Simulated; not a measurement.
# TaC (Fm-3m) under uniaxial strain along [110], part 2 of 3

Wanted: the shifts of the zone-centre modes of TaC (Fm-3m) with strain.

DFT PBEsol, scalar-relativistic, plane waves, PAW; PAW set soft_1.

So far. Step 3 (Tight relaxation): The forces vanish by symmetry and the pressure is 0.000 GPa, within the tolerances set. The cell now holds 10.94 Å³/atom.

The database entry behind the starting cell differs from later determinations by our own check (0.1 to 0.3 % short, probably kX units), so it need not match the best structure at ambient conditions.

## 4. Modes at rest

The force constants come from the linear response of the density to a displacement.

The modes at rest are the reference of the series.

The input, input.yaml:

```yaml
crystal:
  lattice:
    - [0.0, 2.2197614143, 2.2197614143]
    - [2.2197614143, 0.0, 2.2197614143]
    - [2.2197614143, 2.2197614143, 0.0]
  atoms:
    - { symbol: C, position: [0.5, 0.5, 0.5] }
    - { symbol: Ta, position: [0.0, 0.0, 0.0] }
kpoints:
  mp_grid: { grid: [16, 16, 16] }
hamiltonian:
  xc: pbesol
  pseudopotentials: { kind: paw, paw: { folder: soft_1 }, xc_functional: pbe }
scf:
  occupations: { method: methfessel_paxton, width: 0.2 }
output:
  eigenvalues: true
phonons:
  method: dfpt
```

Launch:

```console
dft run input.yaml --threads 4 --pin off --max-ram 10240MiB --backend cpu --events-out ev --progress --plain --runs-dir out
```

Numbers of over 12 decimals in the logs are rounded to 6 here.

Output:

```text
[...]
Crystal: 2 atoms, lattice volume = 21.875 Å³
Basis set: ecut = 420 eV, 411 PW (Γ), exchange–correlation on 48×48×48 points (8 copies of the dense FFT grid, shifted against one another)
Bands: 13, of which v1, the nominal top of the filled ones, is band 9 counted from 1 (8 counted from 0)
Symmetry: 48 space group operations
k-points: 349 of 4096 (irreducible under 8 space group operations, time reversal used)
[...]
SCF iter   1: F=—  HF=-10056.306548 eV  |F-HF|=—  |Δ(HF+E_count)|=         —  Δρ=1.03e-1  dr2=3.29e0  ethr=3.10e-3  ⟨swp⟩=5.0  Hψ=49128  notcnv=0
automatic band count: the SCF goes on with 17 bands, as 13 were too few: they end inside the smearing window of the response
[...]
SCF iter   2: F=—  HF=-10055.952473 eV  |F-HF|=—  |Δ(HF+E_count)|=   3.54e-1  S|Δr|=    0.00e0  Δρ=7.78e-2  dr2=1.88e0  ethr=3.10e-3  ⟨swp⟩=1.3  Hψ=8827  notcnv=0  defer=123
[...]
SCF iter   8: F=-10055.462641 eV  HF=-10055.462641 eV  |F-HF|=3.64e-12  |Δ(HF+E_count)|=  1.04e-10  S|Δr|=    0.00e0  Δρ=2.46e-7  dr2=7.80e-12  ethr=1.00e-12  ⟨swp⟩=9.4  Hψ=31458  notcnv=0
SCF 1 converged in 8 iterations: F = -10055.462641 eV  dr2 = 7.80e-12
[...]
DFPT response loops at Γ: preconditioner auto → Kerker (q_TF=auto, 2.616 Å⁻¹) (partly filled bands, converged f_vac=0.000); β = 1.00, the filter's whole step (`scf.mixing.beta` (0.50) is not read by the response loops under this deck's `scf.mixing.preconditioner`; to damp them name `kerker` or `kerker_dos`, under which they read `scf.mixing.beta`, and type it under 1.00, their step now; both keys bind the ground state too); Broyden in place of MSR1
SCF converged after 8 iterations
[...]
Free energy (F): -10055.462641 eV
[...]
Internal energy: -10055.465644 eV  (E = F + TS)
E sigma→0 (E₀):  -10055.463392 eV
Entropy (-TS):   0.003003 eV (1.502 meV/atom)
Fermi energy:    19.955782 eV
[...]
--- Band table (eV; the first three rows and the last of 349) ---
  k-point 0: bands = [... 5 lower, 18.6174, 18.6174, 18.6174, 19.5125, 19.5125, 19.5125, 20.6527, 20.6527, ... 4 higher]
  k-point 1: bands = [... 5 lower, 18.0206, 18.3709, 18.3709, 19.1317, 19.1317, 19.8725, 21.5025, 21.5025, ... 4 higher]
  k-point 2: bands = [... 5 lower, 16.9868, 17.5007, 17.5007, 19.2968, 19.2968, 20.2902, 22.8648, 22.8648, ... 4 higher]
  k-point 348: bands = [... 5 lower, 14.6482, 14.9674, 14.9674, 21.6224, 21.6224, 24.1827, 25.0306, 26.5321, ... 4 higher]
--- Phonons (Γ-DFPT): 2 representative perturbations + reference, on 349 of 4096 k-points (Σ response iterations 6) ---
  k mesh reduced under 8 symmetry operations, with k and −k counted as one. Each operation leaves every solved perturbation unchanged. A smaller set is not used because it would not reduce the number of displacements times k-points to solve
  ASR residual: 1.808e-4 → 0.000e0 eV/Å²; symmetrization residual: 4.337e-7 eV/Å²
  ASR residual per site (eV/Å²): 1.81e-4 5.79e-5
  Γ frequencies (cm⁻¹): 0.00 0.00 0.00 564.92 564.92 564.92
  non-analytic LO–TO correction: not included (Born effective charges unavailable; polar crystals: no LO–TO splitting at Γ)
```

Elapsed: 30 s, on 4 threads of Intel Xeon at 2.50GHz (Skylake/Cascade Lake), shared host; peak memory 0.62 GiB.

Numbers from this step:

```yaml
sum_rule_residual_before_enforcement: 1.81e-4 eV/Å²
point_group: m-3m
highest_optical_mode_at_the_zone_centre_no_lo_to_term: 564.9 cm⁻¹
lowest_optical_zone_centre_mode: 564.9 cm⁻¹
```

Patterns of degenerate modes are one choice out of their space. The modes at Γ (shares of kinetic energy by element, %):

| mode | frequency (cm⁻¹) | symmetry | C % | Ta % |
| --- | --- | --- | --- | --- |
| 1 | 0.0 | acoustic | 6 | 94 |
| 2 | 0.0 | acoustic | 6 | 94 |
| 3 | 0.0 | acoustic | 6 | 94 |
| 4 | 564.9 | T1u | 94 | 6 |
| 5 | 564.9 | T1u | 94 | 6 |
| 6 | 564.9 | T1u | 94 | 6 |

Displacements in mode 6 (564.9 cm⁻¹), the largest set to 1:
```
C1   0.00  0.00  1.00
Ta2  0.00  0.00 -0.07
```

Before it was imposed, the acoustic sum rule was missed by 1.8e-4 eV/Å². Small misses are needed for a sound result but don't prove that mesh and cutoff are converged. The lowest optical mode is real, 565 cm⁻¹.

## 5. A member of the series: uniaxial strain of +4 % along [110]

The cell takes a uniaxial strain of +4 % along [110]. The strained length and the angles are held, while the rest of the cell and the atoms relax.

input.yaml, the sections that differ from step 4:

```yaml
crystal:
  lattice:
    - [0.0569149159, 2.2516369548, 2.2140566088]
    - [2.2516369548, 0.0569149159, 2.2140566088]
    - [2.3085518707, 2.3085518707, 0.0]
  atoms:
    - { symbol: C, position: [0.5, 0.5, 0.5] }
    - { symbol: Ta, position: [0.0, 0.0, 0.0] }
  conventional_axes: [[0, 0, 1], [1, -1, 0], [1, 1, -1]]
output:
  forces: true
  stress: true
  eigenvalues: true
relax:
  adjacent_minimum: "off"
  f_tol: 0.001
  max_steps: 60
  cell: { stress_tol: 0.01, fix: [a, angles] }
# kpoints, hamiltonian, scf: as in step 4
# phonons: removed
```

Output:

```text
[...]
Crystal: 2 atoms, lattice volume = 22.436 Å³
Basis set: ecut = 420 eV, 435 PW (Γ), exchange–correlation on 48×48×48 points (8 copies of the dense FFT grid, shifted against one another)
Bands: 13, of which v1, the nominal top of the filled ones, is band 9 counted from 1 (8 counted from 0)
Symmetry: 8 space group operations
[...]
k-points: 621 of 4096
[...]
k-point 620: bands = [... 5 lower, 14.9978, 15.0811, 17.4320, 18.0639, 22.1720, 23.5888, 23.6244, 26.4024]
--- Relaxed structure (6 steps of the walk, 6 accepted, 2 SCFs on fresh bases) ---
[...]
cell:  # Å, volume = 22.3269 Å³
    - [0.060919, 2.247633, 2.211399]
    - [2.247633, 0.060919, 2.211399]
    - [2.3085518707, 2.3085518707, 0.0]
  atoms:
    - { symbol: C, position: [0.5, 0.5, 0.500000] }
    - { symbol: Ta, position: [0, 0, 0] }
[key lines of the parts left out:]
SCF converged after 4 iterations
Free energy (F): -10055.407701 eV
Fermi energy:    19.521214 eV
P = ⅓ Tr σ = -6.4204 GPa (-64.204 kbar)
```

Run time: 50 s. Hardware: 4 threads; peak memory 0.53 GiB; 2.9 min of CPU time.

The steps of the relaxation:

| step | energy less that of the first step (eV) | largest force component (eV/Å) | pressure (GPa) | volume (Å³) |
| --- | --- | --- | --- | --- |
| 1 | 0.0000 | 0.0000 | -7.95 | 22.44 |
| 2 | -0.0004 | 0.0000 | -5.08 | 22.23 |
| 3 | -0.0008 | 0.0000 | -6.44 | 22.33 |
| 4 | -0.0008 | 0.0000 | -6.43 | 22.33 |
| 5 | -0.0008 | 0.0000 | -6.42 | 22.33 |
| 6* | -0.0007 | 0.0000 | -6.43 | 22.33 |
| 7 | -0.0007 | 0.0000 | -6.42 | 22.33 |
| 8* | -0.0007 | 0.0000 | -6.42 | 22.33 |

Relaxation steps marked * repeat the geometry before them on a plane-wave basis chosen anew for their cell, so energy and pressure can jump there.

The run keeps the 8 symmetry operations that it works with, so distortions that break them were not tested.

| conventional cell, symmetrised | before | after | change |
| --- | --- | --- | --- |
| a (Å) | 3.104 | 3.092 | -0.4 % |
| b (Å) | 3.265 | 3.265 | -0.0 % |
| c (Å) | 4.428 | 4.423 | -0.1 % |
| volume (Å³/atom) | 11.22 | 11.16 | -0.5 % |

The relaxed structure:

```xyz
2
Lattice="0.0609 2.2476 2.2114 2.2476 0.0609 2.2114 2.3086 2.3086 0.0000" Properties=species:S:1:pos:R:3 pbc="T T T"
C     2.3086    2.3086    2.2114
Ta    0.0000    0.0000    0.0000
```

This step gave:

```
pressure        : -6.420 GPa
volume per atom : 11.16 Å³
```

The forces vanish by symmetry.

The cell shrank by 0.5 % in volume.

## 6. Zone-centre modes of the member: uniaxial strain of +4 % along [110]

The zone-centre modes follow for uniaxial strain of +4 % along [110].

input.yaml, the sections that differ from step 5:

```yaml
crystal:
  lattice:
    - [0.0609189242, 2.2476329465, 2.2113989632]
    - [2.2476329465, 0.0609189242, 2.2113989632]
    - [2.3085518707, 2.3085518707, 0.0]
  atoms:
    - { symbol: C, position: [0.5, 0.5, 0.5] }
    - { symbol: Ta, position: [0.0, 0.0, 0.0] }
output:
  eigenvalues: true
phonons:
  method: dfpt
# kpoints, hamiltonian, scf: as in step 5
# relax: removed
```

Output:

```text
zone centre: on kpoints.mp_grid the ground state, and the responses unless they are solved on pairs of k-points, stand on 1098 of the mesh's 4096 k-points, reduced under 4 symmetry operations, with k and −k counted as one. Each operation leaves every solved displacement unchanged or reverses it
[...]
Crystal: 2 atoms, lattice volume = 22.327 Å³
Basis set: ecut = 420 eV, 435 PW (Γ), exchange–correlation on 48×48×48 points (8 copies of the dense FFT grid, shifted against one another)
Bands: 13, of which v1, the nominal top of the filled ones, is band 9 counted from 1 (8 counted from 0)
Symmetry: 8 space group operations
k-points: 1098 of 4096 (irreducible under 4 space group operations)
[...]
SCF iter   1: F=—  HF=-10056.234472 eV  |F-HF|=—  |Δ(HF+E_count)|=         —  Δρ=1.01e-1  dr2=3.25e0  ethr=3.10e-3  ⟨swp⟩=5.0  Hψ=154385  notcnv=0
[...]
SCF iter   8: F=-10055.407701 eV  HF=-10055.407701 eV  |F-HF|=7.28e-12  |Δ(HF+E_count)|=  9.09e-12  S|Δr|=    0.00e0  Δρ=2.72e-7  dr2=8.60e-12  ethr=1.00e-12  ⟨swp⟩=9.8  Hψ=98271  notcnv=0
SCF 1 converged in 8 iterations: F = -10055.407701 eV  dr2 = 8.60e-12
[...]
SCF converged after 8 iterations
[...]
Free energy (F): -10055.407701 eV
[...]
Internal energy: -10055.408659 eV  (E = F + TS)
E sigma→0 (E₀):  -10055.407941 eV
Entropy (-TS):   0.000958 eV (0.479 meV/atom)
Fermi energy:    19.521213 eV
[...]
--- Band table (eV; the first three rows and the last of 1098) ---
  k-point 0: bands = [... 5 lower, 17.7700, 18.2566, 18.5636, 18.8701, 19.1338, 19.2850, 20.1204, 20.3194, ... 4 higher]
  k-point 1: bands = [... 5 lower, 17.3335, 17.8341, 18.2319, 18.7695, 18.9792, 19.3357, 20.9685, 21.0825, ... 4 higher]
  k-point 2: bands = [... 5 lower, 16.3701, 17.0295, 17.3596, 18.8472, 19.1918, 19.8048, 22.2494, 22.3797, ... 4 higher]
  k-point 1097: bands = [... 5 lower, 14.9978, 15.0811, 17.4320, 18.0639, 22.1720, 23.5888, 23.6244, 26.4024, ... 4 higher]
[...]
ASR residual: 1.438e-4 → 0.000e0 eV/Å²; symmetrization residual: 5.481e-7 eV/Å²
  ASR residual per site (eV/Å²): 1.44e-4 1.10e-4
  Γ frequencies (cm⁻¹): 0.00 0.00 0.00 509.40 528.65 579.83
[...]
```

Run time: 83 s. Hardware: 4 threads; peak memory 1.2 GiB.

Numbers from this step:

```
sum-rule residual before enforcement                    : 1.44e-4 eV/Å²
point group                                             : mmm
highest optical mode at the zone centre (no LO-TO term) : 579.8 cm⁻¹
lowest optical zone-centre mode                         : 509.4 cm⁻¹
```

Patterns of degenerate modes are one choice out of their space. Modes at Γ, with each element's share of the kinetic energy:

| mode | frequency (cm⁻¹) | symmetry | C % | Ta % |
| --- | --- | --- | --- | --- |
| 1 | 0.0 | acoustic | 6 | 94 |
| 2 | 0.0 | acoustic | 6 | 94 |
| 3 | 0.0 | acoustic | 6 | 94 |
| 4 | 509.4 | B2u | 94 | 6 |
| 5 | 528.6 | B3u | 94 | 6 |
| 6 | 579.8 | B1u | 94 | 6 |

Displacements in mode 4 (509.4 cm⁻¹), the largest set to 1:
```
C1   1.00  1.00  0.00
Ta2 -0.07 -0.07  0.00
```

Displacements in mode 5 (528.6 cm⁻¹), the largest set to 1:
```
C1   1.00 -1.00  0.00
Ta2 -0.07  0.07  0.00
```

The lowest optical mode is real, 509 cm⁻¹, and the highest lies at 579.8 cm⁻¹.

For the highest optical mode at the zone centre (no LO-TO term), step 4 gave 565 cm⁻¹; this run, with strain 4 %, gives 580 cm⁻¹ (+3 %).

## 7. Relaxation of a member: uniaxial strain of -4 % along [110]

The cell takes a uniaxial strain of -4 % along [110]. The strained length and the angles are held, while the rest of the cell and the atoms relax.

input.yaml, the sections that differ from step 6:

```yaml
crystal:
  lattice:
    - [-0.0585592334, 2.1895301911, 2.2247180688]
    - [2.1895301911, -0.0585592334, 2.2247180688]
    - [2.1309709578, 2.1309709578, 0.0]
  atoms:
    - { symbol: C, position: [0.5, 0.5, 0.5] }
    - { symbol: Ta, position: [0.0, 0.0, 0.0] }
  conventional_axes: [[0, 0, 1], [1, -1, 0], [1, 1, -1]]
output:
  forces: true
  stress: true
  eigenvalues: true
relax:
  adjacent_minimum: "off"
  f_tol: 0.001
  max_steps: 60
  cell: { stress_tol: 0.01, fix: [a, angles] }
# kpoints, hamiltonian, scf: as in step 6
# phonons: removed
```

Output:

```text
[...]
Crystal: 2 atoms, lattice volume = 21.316 Å³
Basis set: ecut = 420 eV, 411 PW (Γ), exchange–correlation on 48×48×48 points (8 copies of the dense FFT grid, shifted against one another)
Bands: 13, of which v1, the nominal top of the filled ones, is band 9 counted from 1 (8 counted from 0)
Symmetry: 8 space group operations
[...]
k-points: 621 of 4096
[...]
k-point 620: bands = [... 5 lower, 15.6764, 15.7065, 18.4335, 19.1170, 23.2172, 24.7542, 24.7565, 27.5240]
--- Relaxed structure (5 steps of the walk, 5 accepted, 2 SCFs on fresh bases) ---
[...]
cell:  # Å, volume = 21.4314 Å³
    - [-0.063876, 2.194847, 2.226281]
    - [2.194847, -0.063876, 2.226281]
    - [2.1309709578, 2.1309709578, 4.7893056317385726e-11]
  atoms:
    - { symbol: C, position: [0.500000, 0.500000, 0.500000] }
    - { symbol: Ta, position: [0, 0, 0] }
[key lines of the parts left out:]
SCF converged after 3 iterations
Free energy (F): -10055.399504 eV
Fermi energy:    20.429091 eV
P = ⅓ Tr σ = 7.6913 GPa (76.913 kbar)
```

The job ended after 41 s (4 threads; peak memory 0.53 GiB; 2.4 min of CPU time).

[end of part 2 of 3]

[Logs are printed without paths, hosts, clocks, repeated set-up lines and the standing remarks that a program may print on its own settings, such as how far it seeks lower states.]

[Hosts, paths, dates, database ids (printed as entryN), source tags and the programs' standing remarks are cut or masked in the printed files.]
